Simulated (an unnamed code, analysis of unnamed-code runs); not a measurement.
**Charge state 0 of O_i (6-fold void) in SiO2 (P3_221)**

Aim: the structure, spin and electronic states of O_i (6-fold void) in SiO2 (P3_221) with charge 0. The model is a cell of 72 host atoms with 1 O put in.

Program: the unnamed code. Level of theory: plane-wave PAW DFT, PBE; relaxation and single points of a defect supercell. Results are calculated unless marked as measured.

## 1. Set-up

The cell holds 73 atoms: 24 Si and 49 O. Cell: a = 10.042 Å, b = 10.042 Å, c = 11.019 Å, α = 90.0°, β = 90.0°, γ = 120.0°. It derives from SiO2 (space group P3_221). Nearest the centre at fractional (0.463, 0.173, 0.405): O73 at 0.00 Å, O9 at 2.14 Å, Si3 at 2.20 Å, O23 at 2.27 Å, O17 at 2.28 Å, O40 at 2.29 Å, O7 at 2.37 Å, O51 at 2.65 Å.

Known beforehand: the electronic dielectric constant, (2.49, 2.49, 2.52), and the static one, (4.63, 4.63, 4.85), from a response run on this crystal (DFPT, PBEsol) at that run's own cell.

The cell's shortest repeat is 10.0 Å.

The total moment is held at 2 μB.

## 2. Relaxing the atoms, PBE

Each atom starts 0.05 Å or so off its site in a random direction. Forces are taken at the zone centre alone. The moment is locked at 2 μB to get this spin state; other moments, where tried, are runs of their own.

Input file q0_M2.relax_smeared/input.yaml:

```yaml
crystal:
  lattice:
    - [10.04163817, 0.0, 0.0]
    - [-5.02081909, 8.69631375, 0.0]
    - [0.0, 0.0, 11.01854852]
  atoms:
    - { symbol: Si, position: [0.0, 0.23823734, 0.16666667] }
    - { symbol: Si, position: [0.26176266, 0.26176266, 0.0] }
    - { symbol: Si, position: [0.23823734, 0.0, 0.33333333] }
    - { symbol: O, position: [0.07929005, 0.3720686, 0.26942524] }
    - { symbol: O, position: [0.29277855, 0.42070995, 0.43609191] }
    - { symbol: O, position: [0.1279314, 0.20722145, 0.10275858] }
    - { symbol: O, position: [0.20722145, 0.1279314, 0.39724142] }
    - { symbol: O, position: [0.42070995, 0.29277855, 0.06390809] }
    - { symbol: O, position: [0.3720686, 0.07929005, 0.23057476] }
    - { symbol: Si, position: [0.0, 0.23823734, 0.66666667] }
    - { symbol: Si, position: [0.26176266, 0.26176266, 0.5] }
    - { symbol: Si, position: [0.23823734, 0.0, 0.83333333] }
    - { symbol: O, position: [0.07929005, 0.3720686, 0.76942524] }
    - { symbol: O, position: [0.29277855, 0.42070995, 0.93609191] }
    - { symbol: O, position: [0.1279314, 0.20722145, 0.60275858] }
    - { symbol: O, position: [0.20722145, 0.1279314, 0.89724142] }
    - { symbol: O, position: [0.42070995, 0.29277855, 0.56390809] }
    - { symbol: O, position: [0.3720686, 0.07929005, 0.73057476] }
    - { symbol: Si, position: [0.0, 0.73823734, 0.16666667] }
    - { symbol: Si, position: [0.26176266, 0.76176266, 0.0] }
    - { symbol: Si, position: [0.23823734, 0.5, 0.33333333] }
    - { symbol: O, position: [0.07929005, 0.8720686, 0.26942524] }
    - { symbol: O, position: [0.29277855, 0.92070995, 0.43609191] }
    - { symbol: O, position: [0.1279314, 0.70722145, 0.10275858] }
    - { symbol: O, position: [0.20722145, 0.6279314, 0.39724142] }
    - { symbol: O, position: [0.42070995, 0.79277855, 0.06390809] }
    - { symbol: O, position: [0.3720686, 0.57929005, 0.23057476] }
    - { symbol: Si, position: [0.0, 0.73823734, 0.66666667] }
    - { symbol: Si, position: [0.26176266, 0.76176266, 0.5] }
    - { symbol: Si, position: [0.23823734, 0.5, 0.83333333] }
    - { symbol: O, position: [0.07929005, 0.8720686, 0.76942524] }
    - { symbol: O, position: [0.29277855, 0.92070995, 0.93609191] }
    - { symbol: O, position: [0.1279314, 0.70722145, 0.60275858] }
    - { symbol: O, position: [0.20722145, 0.6279314, 0.89724142] }
    - { symbol: O, position: [0.42070995, 0.79277855, 0.56390809] }
    - { symbol: O, position: [0.3720686, 0.57929005, 0.73057476] }
    - { symbol: Si, position: [0.5, 0.23823734, 0.16666667] }
    - { symbol: Si, position: [0.76176266, 0.26176266, 0.0] }
    - { symbol: Si, position: [0.73823734, 0.0, 0.33333333] }
    - { symbol: O, position: [0.57929005, 0.3720686, 0.26942524] }
    - { symbol: O, position: [0.79277855, 0.42070995, 0.43609191] }
    - { symbol: O, position: [0.6279314, 0.20722145, 0.10275858] }
    - { symbol: O, position: [0.70722145, 0.1279314, 0.39724142] }
    - { symbol: O, position: [0.92070995, 0.29277855, 0.06390809] }
    - { symbol: O, position: [0.8720686, 0.07929005, 0.23057476] }
    - { symbol: Si, position: [0.5, 0.23823734, 0.66666667] }
    - { symbol: Si, position: [0.76176266, 0.26176266, 0.5] }
    - { symbol: Si, position: [0.73823734, 0.0, 0.83333333] }
    - { symbol: O, position: [0.57929005, 0.3720686, 0.76942524] }
    - { symbol: O, position: [0.79277855, 0.42070995, 0.93609191] }
    - { symbol: O, position: [0.6279314, 0.20722145, 0.60275858] }
    - { symbol: O, position: [0.70722145, 0.1279314, 0.89724142] }
    - { symbol: O, position: [0.92070995, 0.29277855, 0.56390809] }
    - { symbol: O, position: [0.8720686, 0.07929005, 0.73057476] }
    - { symbol: Si, position: [0.5, 0.73823734, 0.16666667] }
    - { symbol: Si, position: [0.76176266, 0.76176266, 0.0] }
    - { symbol: Si, position: [0.73823734, 0.5, 0.33333333] }
    - { symbol: O, position: [0.57929005, 0.8720686, 0.26942524] }
    - { symbol: O, position: [0.79277855, 0.92070995, 0.43609191] }
    - { symbol: O, position: [0.6279314, 0.70722145, 0.10275858] }
    - { symbol: O, position: [0.70722145, 0.6279314, 0.39724142] }
    - { symbol: O, position: [0.92070995, 0.79277855, 0.06390809] }
    - { symbol: O, position: [0.8720686, 0.57929005, 0.23057476] }
    - { symbol: Si, position: [0.5, 0.73823734, 0.66666667] }
    - { symbol: Si, position: [0.76176266, 0.76176266, 0.5] }
    - { symbol: Si, position: [0.73823734, 0.5, 0.83333333] }
    - { symbol: O, position: [0.57929005, 0.8720686, 0.76942524] }
    - { symbol: O, position: [0.79277855, 0.92070995, 0.93609191] }
    - { symbol: O, position: [0.6279314, 0.70722145, 0.60275858] }
    - { symbol: O, position: [0.70722145, 0.6279314, 0.89724142] }
    - { symbol: O, position: [0.92070995, 0.79277855, 0.56390809] }
    - { symbol: O, position: [0.8720686, 0.57929005, 0.73057476] }
    - { symbol: O, position: [0.462931, 0.173328, 0.405135] }
  host:
    repeats: [2, 2, 2]
    atoms:
      - { symbol: Si, position: [0.0, 0.47647467, 0.33333333] }
      - { symbol: Si, position: [0.52352533, 0.52352533, 0.0] }
      # ... 7 more atoms of the perfect host
basis:
  ecutwfc: 420
  xc_grid: 2
hamiltonian:
  xc: pbe
  pseudopotentials: { kind: paw, paw: { folder: soft_1 } }
kpoints:
  mp_grid: { grid: [1, 1, 1] }
magnetization:
  spin_polarized: true
  initial_magnetization: 2
  spin_locking: { lock_magnetization: hard }
scf:
  occupations: { method: fermi_dirac, width: 0.01 }
  max_iter: 80
output:
  forces: true
  charged_corrections:
    epsilon: [2.49, 2.49, 2.52]
    static_epsilon: [4.63, 4.63, 4.85]
    defect_position: [0.462931, 0.173328, 0.405135]
relax:
  f_tol: 0.01
  max_steps: 80
  random_displacement: { amplitude: 0.05, seed: 2743 }
checkpoint:
  write: "../q0_M2.relax_smeared.run"
  compress: false
  write_wavefunctions: true
  write_every: 100000
```

Launch:

```sh
dft run input.yaml --threads 4 --pin off --max-ram 11304MiB --backend cpu --events-out ev --progress --plain --runs-dir out
```

Numbers of over 12 decimals in the logs are rounded to 6 here.

Log:

```text
[... repeated set-up lines and file paths are left out, and long positions are rounded to six places ...]
Engine: dft, aarch64-unknown-linux-gnu
Pseudopotentials: kind: paw
Pseudopotential: Si, paw, valence charge 4, recommended cutoff 420 eV (normal), soft_1/Si.paw
Pseudopotential: O, paw, valence charge 6, recommended cutoff 420 eV (normal), soft_1/O.paw
Functional definition: PBE
  parameter kappa = 0.804
  parameter beta = 0.066725
  exchange = pbe_x(kappa = kappa, mu = beta*pi^2/3)
  correlation = pbe_c(beta = beta)
Crystal: 73 atoms, lattice volume = 962.197 Å³
Basis set: ecut = 420 eV, 18793 PW (Γ), exchange–correlation on 144×144×150 points (8 copies of the dense FFT grid, shifted against one another)
Bands: 269, of which v1, the nominal top of the filled ones, is band 195 counted from 1 (194 counted from 0)
Symmetry: 1 space group operations
k-points: 1
Non-local potential: Si, projectors of the file, l = 0: 2, l = 1: 2, l = 2: 1
Non-local potential: O, projectors of the file, l = 0: 2, l = 1: 2, l = 2: 1
PAW form: soft (Blöchl's): semilocal exchange-correlation on the pseudo side does not see the compensation charge
PAW one-centre angular grid: Si, 110 points (default); XC on 64 Gauss nodes
PAW one-centre angular grid: O, 110 points (default); XC on 64 Gauss nodes
Initial density: superposition of atomic densities (chi_scale 0.1, normalization cell, long waves kept (reshape's long-wave potential 0.18 eV rms))
Starting moments: Σ|m| = 2 μB on 73 of 73 sites
Initial wavefunctions: pseudopotential atomic-orbital guess
Functional: x = pbe(κ = 0.804, μ = 0.219515), c = pbe(β = 0.066725)
SCF iter   1: F=—  HF=-43175.830445 eV  |F-HF|=—  |Δ(HF+E_count)|=         —  Δρ=7.10e-2 (↑6.55e-2 ↓7.10e-2)  dr2=1.50e2  dr2_m=3.25e0  M=2.000 μB ∫|m|=2.093 μB  β_m=0.30  ethr=3.10e-3  ⟨swp⟩=6.0  Hψ=2403  notcnv=0  defer=51
preconditioner: auto → Resta (q_TF=auto, 2.347 Å⁻¹)  ε∞=2.8  [insulator: Δε(μ)=0.509 eV  Ē_g=17.679 eV  σ=0.010 eV  W_gap=1.00  n_scr=212 (ndim 8)  ℏωp=23.6 eV  f_vac=0.016  D(μ)=0.00/eV (n_scr^D=0)  ε∞_Penn≈2.8]
spin=Collinear: Resta preconditioning applied to the charge; magnetization (m = ρ↑ − ρ↓) channel mixes plain (no charge-response kernel on spin).
SCF iter   2: F=—  HF=-43141.716787 eV  |F-HF|=—  |Δ(HF+E_count)|=    3.41e1  Δρ=3.29e-2 (↑3.12e-2 ↓3.29e-2)  dr2=3.14e1  dr2_m=1.54e0  M=2.000 μB ∫|m|=2.073 μB  β_m=0.41  ethr=3.10e-3  ⟨swp⟩=3.0  Hψ=1036  notcnv=0  defer=134
SCF iter   3: F=—  HF=-43135.570076 eV  |F-HF|=—  |Δ(HF+E_count)|=    6.15e0  Δρ=1.42e-2 (↑1.38e-2 ↓1.42e-2)  dr2=3.06e0  dr2_m=3.17e-1  M=2.000 μB ∫|m|=2.071 μB  β_m=0.65  ethr=3.10e-3  ⟨swp⟩=2.0  Hψ=976  notcnv=0  defer=134
SCF iter   4: F=—  HF=-43135.903266 eV  |F-HF|=—  |Δ(HF+E_count)|=   3.33e-1  Δρ=4.70e-3 (↑4.05e-3 ↓4.70e-3)  dr2=5.94e-1  dr2_m=1.09e-2  M=2.000 μB ∫|m|=2.085 μB  β_m=0.55  ethr=7.85e-4  ⟨swp⟩=2.0  Hψ=868  notcnv=0  defer=134
SCF iter   5: F=—  HF=-43135.831510 eV  |F-HF|=—  |Δ(HF+E_count)|=   7.18e-2  Δρ=9.57e-4 (↑7.88e-4 ↓9.57e-4)  dr2=2.97e-2  dr2_m=9.05e-4  M=2.000 μB ∫|m|=2.084 μB  β_m=0.73  ethr=1.52e-4  ⟨swp⟩=3.0  Hψ=873  notcnv=0  defer=134
SCF iter   6: F=—  HF=-43135.861852 eV  |F-HF|=—  |Δ(HF+E_count)|=   3.03e-2  Δρ=4.12e-4 (↑3.68e-4 ↓4.12e-4)  dr2=3.81e-3  dr2_m=1.37e-4  M=2.000 μB ∫|m|=2.084 μB  β_m=0.85  ethr=7.61e-6  ⟨swp⟩=3.0  Hψ=926  notcnv=0  defer=134
SCF iter   7: F=—  HF=-43135.866780 eV  |F-HF|=—  |Δ(HF+E_count)|=   4.93e-3  Δρ=2.24e-4 (↑1.82e-4 ↓2.24e-4)  dr2=1.15e-3  dr2_m=2.50e-5  M=2.000 μB ∫|m|=2.084 μB  β_m=0.71  ethr=9.78e-7  ⟨swp⟩=2.0  Hψ=808  notcnv=0  defer=134
SCF iter   8: F=—  HF=-43135.866014 eV  |F-HF|=—  |Δ(HF+E_count)|=   7.66e-4  Δρ=5.58e-5 (↑3.90e-5 ↓5.58e-5)  dr2=6.35e-5  dr2_m=7.00e-6  M=2.000 μB ∫|m|=2.084 μB  β_m=0.83  ethr=2.94e-7  ⟨swp⟩=2.0  Hψ=796  notcnv=0  defer=134
SCF iter   9: F=—  HF=-43135.866098 eV  |F-HF|=—  |Δ(HF+E_count)|=   8.32e-5  Δρ=2.26e-5 (↑2.16e-5 ↓2.26e-5)  dr2=1.17e-5  dr2_m=2.81e-7  M=2.000 μB ∫|m|=2.084 μB  β_m=0.73  ethr=1.63e-8  ⟨swp⟩=2.5  Hψ=862  notcnv=0  defer=134
SCF iter  10: F=-43135.866099 eV  HF=-43135.866098 eV  |F-HF|=5.94e-7  |Δ(HF+E_count)|=   5.30e-7  Δρ=1.01e-5 (↑4.36e-6 ↓1.01e-5)  dr2=8.80e-7  dr2_m=2.14e-7  M=2.000 μB ∫|m|=2.084 μB  ethr=6.41e-10  ⟨swp⟩=5.0  Hψ=1763  notcnv=0
SCF 1 converged in 10 iterations: F = -43135.866099 eV  dr2 = 8.80e-7
  greatest PAW one-centre occupation: 0.899 electrons in one spin orbital (limit 2), on the O atom at site 72 (counted from 0), in its partial waves of l = 0
relax step   1: F+E_penalty+E_count = -43135.86609866 eV  Δ(F+E_penalty+E_count) = +0.000e0 eV  max|allowed force component| = 3.650e0 eV/Å  Δτ_max = 0.0000 Å  (10 SCF iters, dr2 threshold 2.50e-6 eV, accepted)
[... the SCF cycles and remarks between the steps are left out from here to the last step ...]
relax step   2: F+E_penalty+E_count = -43138.01789474 eV  Δ(F+E_penalty+E_count) = -2.152e0 eV  max|allowed force component| = 2.433e0 eV/Å  Δτ_max = 0.1383 Å  (8 SCF iters, dr2 threshold 1.00e-4 eV, accepted)
relax step   3: F+E_penalty+E_count = -43139.48703713 eV  Δ(F+E_penalty+E_count) = -1.469e0 eV  max|allowed force component| = 3.278e-1 eV/Å  Δτ_max = 0.2000 Å  (8 SCF iters, dr2 threshold 1.00e-4 eV, accepted)
relax step   4: F+E_penalty+E_count = -43139.53755516 eV  Δ(F+E_penalty+E_count) = -5.052e-2 eV  max|allowed force component| = 6.481e-1 eV/Å  Δτ_max = 0.1677 Å  (9 SCF iters, dr2 threshold 6.72e-6 eV, accepted)
relax step   5: F+E_penalty+E_count = -43139.43215624 eV  Δ(F+E_penalty+E_count) = +1.054e-1 eV  max|allowed force component| = 1.377e0 eV/Å  Δτ_max = 0.2000 Å  (8 SCF iters, dr2 threshold 2.63e-5 eV, rejected (line search))
relax step   6: F+E_penalty+E_count = -43139.60091984 eV  Δ(F+E_penalty+E_count) = -6.336e-2 eV  max|allowed force component| = 1.035e-1 eV/Å  Δτ_max = 0.1000 Å  (10 SCF iters, accepted)
relax step   7: F+E_penalty+E_count = -43139.60581407 eV  Δ(F+E_penalty+E_count) = -4.894e-3 eV  max|allowed force component| = 7.324e-2 eV/Å  Δτ_max = 0.0396 Å  (8 SCF iters, dr2 threshold 6.69e-7 eV, accepted)
relax step   8: F+E_penalty+E_count = -43139.60136719 eV  Δ(F+E_penalty+E_count) = +4.447e-3 eV  max|allowed force component| = 2.429e-1 eV/Å  Δτ_max = 0.0585 Å  (9 SCF iters, dr2 threshold 3.35e-7 eV, rejected (line search))
relax step   9: F+E_penalty+E_count = -43139.60702931 eV  Δ(F+E_penalty+E_count) = -1.215e-3 eV  max|allowed force component| = 4.486e-2 eV/Å  Δτ_max = 0.0292 Å  (9 SCF iters, accepted)
relax step  10: F+E_penalty+E_count = -43139.60724406 eV  Δ(F+E_penalty+E_count) = -2.148e-4 eV  max|allowed force component| = 2.634e-2 eV/Å  Δτ_max = 0.0221 Å  (8 SCF iters, dr2 threshold 7.55e-7 eV, accepted)
relax step  11: F+E_penalty+E_count = -43139.60764465 eV  Δ(F+E_penalty+E_count) = -4.006e-4 eV  max|allowed force component| = 1.862e-2 eV/Å  Δτ_max = 0.0110 Å  (8 SCF iters, dr2 threshold 2.39e-7 eV, accepted)
relax step  12: F+E_penalty+E_count = -43139.60768723 eV  Δ(F+E_penalty+E_count) = -4.258e-5 eV  max|allowed force component| = 8.236e-3 eV/Å  Δτ_max = 0.0033 Å  (6 SCF iters, dr2 threshold 1.20e-7 eV, accepted)
iter 1 solved again at ethr=4.90e-12 eV; its pass at ethr=3.10e-3 eV (dr2=1.91e-8 eV) is discarded
SCF iter   1: F=—  HF=-43139.607687 eV  |F-HF|=—  |Δ(HF+E_count)|=         —  Δρ=1.40e-6 (↑7.89e-7 ↓1.40e-6)  dr2=1.91e-8  dr2_m=6.24e-9  M=2.000 μB ∫|m|=2.105 μB  β_m=0.30  ethr=4.90e-12  ⟨swp⟩=1.0  Hψ=1498  notcnv=0  defer=134
SCF iter   2: F=-43139.607687 eV  HF=-43139.607687 eV  |F-HF|=5.82e-9  |Δ(HF+E_count)|=   3.63e-9  Δρ=1.02e-6 (↑5.87e-7 ↓1.02e-6)  dr2=9.84e-9  dr2_m=3.58e-9  M=2.000 μB ∫|m|=2.105 μB  ethr=4.89e-12  ⟨swp⟩=3.0  Hψ=979  notcnv=0
SCF 13 converged in 2 iterations: F = -43139.607687 eV  dr2 = 9.84e-9
relax step  13: F+E_penalty+E_count = -43139.60768723 eV  Δ(F+E_penalty+E_count) = -3.827e-9 eV  max|allowed force component| = 8.252e-3 eV/Å  Δτ_max = 0.0000 Å  (2 SCF iters, accepted)
NSCF: frozen V_eff on 1 k-points
the band table was solved once a step of the walk had ended and its energy, with any forces and stress, was formed, with the checks that follow a solve (2677 applications of the Hamiltonian). They found nothing against the state; [...]
SCF converged after 2 iterations
Magnetization: 2.0000 μB (196.0000 up, 194.0000 down)
Absolute magnetization: 2.1050 μB (∫|ρ↑−ρ↓|, with the PAW one-centre terms)
Spin contamination: 0.0055 ħ² per cell (⟨S²⟩ above its minimum at these occupations)
Per-site moments (μB) at R_I (Å): [(-3.14430103567022e-6, 0.670522), (2.509542262946722e-6, 0.669197), (-0.0050498, 0.678673), [... 70 left out ...]
Free energy (F): -43139.607687 eV
Harris-Foulkes:  -43139.607687 eV  (|F-HF|=5.82e-9)
Internal energy: -43139.607687 eV  (E = F + TS)
E sigma→0 (E₀):  -43139.607687 eV
Fermi energy:    2.863477 (↑ 4.970519, ↓ 2.863477) eV
--- Per-component energies (eV) ---
  E_band       = -1833.084680
  E_kinetic    = 9470.856672
  E_local      = -24540.403583  (includes V_loc(G=0)·N_el)
  E_nonlocal   = 3086.253588
  E_hartree    = 9016.242824
  E_xc         = -4885.414342
  E_vxc        = -5653.147256  (∫ρ·V_xc dr)
  E_paw        = -20304.147616  (= ΣΔE_a)
  E_vpaw       = -2229.170170  (= ΣTr[D̂ρ^β])
  E_aug_tail   = 0.040693  (compensation charges beyond the density's cutoff)
  E_ewald      = -14983.035924
  E_smearing   = -0.000000  (= −TS)
  E_closure    = -0.000000  (closes the sum)
  Σ components = -43139.607687   (vs F -43139.607687, Δ=0.00e0)
--- Forces (eV/Å), atoms counted from 1 ---
  atom   1  Si     0.00053424    -0.00140278    -0.00068805
  atom   2  Si     0.00104948    -0.00153702     0.00179104
  atom   3  Si    -0.00256780     0.00094074    -0.00593926
  [... 3 atoms left out ...]
  atom   7  O      0.00594756    -0.00088836    -0.00176201
  [... 1 atom left out ...]
  atom   9  O     -0.00059210     0.00076774     0.00792009
  [... 7 atoms left out ...]
  atom  17  O      0.00652535    -0.00332235     0.00279179
  [... 5 atoms left out ...]
  atom  23  O     -0.00114378     0.00454062     0.00035345
  [... 13 atoms left out ...]
  atom  37  Si     0.00041107    -0.00115360     0.00046493
  [... 2 atoms left out ...]
  atom  40  O      0.00153768    -0.00041234     0.00200713
  [... 2 atoms left out ...]
  atom  43  O      0.00092746    -0.00081468     0.00093266
  [... 7 atoms left out ...]
  atom  51  O     -0.00314921     0.00221307     0.00332145
  [... 21 atoms left out ...]
  atom  73  O     -0.00825149     0.00205843    -0.00196722
  max |Σ_I F_I| component: 1.67e-5 eV/Å
--- Band table (eV) ---
  k-point 0 ↑: bands = ["-17.3142", "-16.9857", "-16.8127", "-16.7435", [... 261 left out ...] "13.6872", "13.7245", "13.7389", "13.7883"]
  k-point 0 ↓: bands = ["-17.1865", "-16.7814", "-16.7571", "-16.7344", [... 261 left out ...] "13.7037", "13.7287", "13.7477", "13.7946"]
--- Relaxed structure (13 steps of the walk, 11 accepted, 0 SCFs on fresh bases) ---
  F+E_penalty+E_count = -43139.60768723 eV   max|allowed force component| = 8.252e-3 eV/Å
  atoms:
    - { symbol: Si, position: [0.001968, 0.233091, 0.164810] }
    - { symbol: Si, position: [0.262726, 0.263346, -0.005558] }
    - { symbol: Si, position: [0.248088, 0.015758, 0.338737] }
    [... 3 atoms left out ...]
    - { symbol: O, position: [0.190074, 0.126055, 0.402631] }
    [... 1 atom left out ...]
    - { symbol: O, position: [0.361545, 0.082195, 0.214434] }
    [... 7 atoms left out ...]
    - { symbol: O, position: [0.419568, 0.291831, 0.565534] }
    [... 5 atoms left out ...]
    - { symbol: O, position: [0.268927, 0.899738, 0.434910] }
    [... 13 atoms left out ...]
    - { symbol: Si, position: [0.502117, 0.243086, 0.157729] }
    [... 2 atoms left out ...]
    - { symbol: O, position: [0.581484, 0.379476, 0.258559] }
    [... 2 atoms left out ...]
    - { symbol: O, position: [0.719119, 0.127221, 0.401264] }
    [... 7 atoms left out ...]
    - { symbol: O, position: [0.633329, 0.211818, 0.605524] }
    [... 21 atoms left out ...]
    - { symbol: O, position: [0.447643, 0.135936, 0.401418] }
```

Run time: 2.9 min. Hardware: 4 threads of Arm Neoverse V1, shared host; peak memory 1.7 GiB; 11 min of CPU time.

Relaxation path:

| step | energy less that of the first step (eV) | largest force component (eV/Å) |
| --- | --- | --- |
| 1 | 0.0000 | 3.6497 |
| 2 | -2.1518 | 2.4335 |
| 3 | -3.6209 | 0.3278 |
| 4 | -3.6715 | 0.6481 |
| 5 | -3.5661 | 1.3772 |
| 6 | -3.7348 | 0.1035 |
| 7 | -3.7397 | 0.0732 |
| 8 | -3.7353 | 0.2429 |
| 9 | -3.7409 | 0.0449 |
| 10 | -3.7411 | 0.0263 |
| 11 | -3.7415 | 0.0186 |
| 12 | -3.7416 | 0.0082 |
| 13 | -3.7416 | 0.0083 |

Relaxation steps 5, 8 were tried and not accepted.

The atoms that moved most (Å, from the sites as typed, ahead of the random displacement, the mean shift of all atoms taken out):

| atom | dx | dy | dz | length |
| --- | --- | --- | --- | --- |
| O73 | 0.038 | -0.327 | -0.039 | 0.332 |
| O23 | -0.130 | -0.185 | -0.011 | 0.226 |
| O9 | -0.116 | 0.023 | -0.176 | 0.212 |
| O7 | -0.159 | -0.019 | 0.061 | 0.171 |
| Si3 | 0.024 | 0.135 | 0.061 | 0.150 |
| O8 | 0.037 | 0.035 | -0.126 | 0.136 |
| O43 | 0.127 | -0.009 | 0.046 | 0.136 |
| O40 | -0.011 | 0.062 | -0.118 | 0.134 |

The largest force component ends at 0.0083 eV/Å, within the tolerance of 0.01 eV/Å. The energy fell by 3.74 eV, counted from the randomly displaced start.

Neighbours of O73 at the end:

| atom | distance (Å) |
| --- | --- |
| Si3 | 1.879 |
| O23 | 2.174 |
| O9 | 2.195 |
| O17 | 2.498 |
| O7 | 2.538 |
| O40 | 2.642 |
| O43 | 2.771 |
| O51 | 2.774 |

[end of part 1 of 2]

[Logs are printed without paths, hosts, clocks, repeated set-up lines and the standing remarks that a program may print on its own settings, such as how far it seeks lower states.]

[Hosts, paths, dates, database ids (printed as entryN), source tags and the programs' standing remarks are cut or masked in the printed files.]

[A defect's name tells the site on which it was built; relaxed atoms can leave that site.]

[For some hosts the program warned that the k-mesh of the response run may be too coarse for force constants and the static dielectric constant; such warnings are not shown here.]
